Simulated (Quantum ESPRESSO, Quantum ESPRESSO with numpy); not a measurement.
# BeSe: electron mobility, acoustic against temperature, fitted and tested on a withheld row

The database entry behind the starting cell differs from later determinations by our own check (about 1.3 % short), so it need not match the best structure at ambient conditions.

System: BeSe, 1 Be and 1 Se in the cell, space group F-43m. Cell as run: a = 3.595, b = 3.595, c = 3.595 Å, angles 60.0, 60.0, 60.0°, 2 atoms. From the study “BeSe: polar coupling, polarons and model mobilities”.

Method: DFT LDA, scalar-relativistic, plane waves, GBRV ultrasoft pseudopotentials (Quantum ESPRESSO 7.5). Settings shared by all rows: cutoff 45 Ry, fixed occupations. The continuum model cannot tell whether a carrier traps itself on a few atoms, as holes do in many halides and oxides. Two models stand side by side: the polaron model dresses the carrier and counts polar modes alone, while the relaxation-time model keeps the bare mass and adds acoustic and impurity scattering, so their mobilities need not agree. Hellwarth's formula also reads low where kT is well under the phonon energy, by about 3kT/2ħω. These are closed-form models on parabolic, isotropic bands, good for trends.

Models at n = N_ionised = 1e16 cm^-3; no intervalley or optical deformation scattering.

Results; the value marked ? is withheld:

```
temperature (K)  electron mobility, acoustic (cm²/Vs)
            100                                 14800
            150                                  8080
            200                                  5250
            300                                  2860
            400                                  1860
            500                                  1330
            700                                     ?
```

Q: What electron mobility, acoustic should the row at temperature = 700 K hold? Fit a suitable law to the other rows.

**Law.** Phonon-limited mobilities often follow a power of the temperature over a limited range, a straight line of ln μ against ln T. Only rows from 200 K up are used. In symbols, ln μ = c0 + c1 ln T, with electron mobility, acoustic in cm²/Vs.

**Fit.** Least squares on 4 rows: the means are 5.80205 for ln T and 7.81145 for ln μ; the sums about the means are Sxx = 0.469506 and Sxy = -0.703388. So c1 = Sxy/Sxx = -1.4981 and c0 = 7.81145 − c1 × 5.80205 = 16.504.

```
temperature (K)    ln T    ln μ  computed     fit  computed − fit
            200  5.2983  8.5660      5250  5253.3            -3.3
            300  5.7038  7.9586      2860  2861.6            -1.6
            400  5.9915  7.5283      1860  1859.6             0.4
            500  6.2146  7.1929      1330  1331.3            -1.3
```

The exponent is c1 = -1.5, so μ goes as T^-1.5 over this range. This recovers the T^(−3/2) law that the deformation-potential formula has built in.

**Prediction.** At temperature = 700 K, ln T = 6.5511, the fit gives ln μ = 6.6898, so the law predicts 804.2 cm²/Vs. The computed value is 801 cm²/Vs, 3.2 below the prediction. The row lies beyond the fitted rows, so this is an extrapolation.

Measured cost of this study's runs, whether or not they are used above (LDA, BeSe, 2 atoms, cutoff 45 Ry), on shared hosts:

| program | run | k-mesh | dense mesh | hardware | runs | wall time |
| --- | --- | --- | --- | --- | --- | --- |
| Quantum ESPRESSO's pw.x | SCF | 6×6×6 | – | 4 MPI ranks of Arm Neoverse V1 | 5 | 1.9 to 3 s each |
| Quantum ESPRESSO's pw.x | cell relaxation | 8×8×8 | – | 4 MPI ranks of Arm Neoverse V1 | 1 | 10 s |
| Quantum ESPRESSO's pw.x | SCF | 8×8×8 | – | 4 MPI ranks of Arm Neoverse V1 | 1 | 2.9 s |
| Quantum ESPRESSO's pw.x | states at fixed density | 22×22×22 | 22×22×22 | 4 MPI ranks of Arm Neoverse V1 | 1 | 32 s |
| Quantum ESPRESSO's pw.x | bands at fixed density | – | – | 4 MPI ranks of Arm Neoverse V1 | 8 | 1.2 to 9.6 s each |
| Quantum ESPRESSO's pw.x | relaxation of atoms | 6×6×6 | – | 4 MPI ranks of Arm Neoverse V1 | 2 | 7.6 to 7.7 s each |
| Quantum ESPRESSO's ph.x | phonons by linear response | 8×8×8 | – | 4 MPI ranks of Arm Neoverse V1 | 1 | 35 s |
| Quantum ESPRESSO's dynmat.x | zone-centre modes, IR and Raman | 8×8×8 | – | 1 thread of Arm Neoverse V1 | 2 | 0.45 to 0.46 s each |

Each time is that of one step. Some steps read the files of earlier runs, which need not all be listed here.

[Launcher and loader lines and one remark on files are left out of these logs.]

[Logs are printed without paths, hosts, clocks, repeated set-up lines and the standing remarks that a program may print on its own settings, such as how far it seeks lower states.]

[Hosts, paths, dates, database ids (printed as entryN), source tags and the programs' standing remarks are cut or masked in the printed files.]
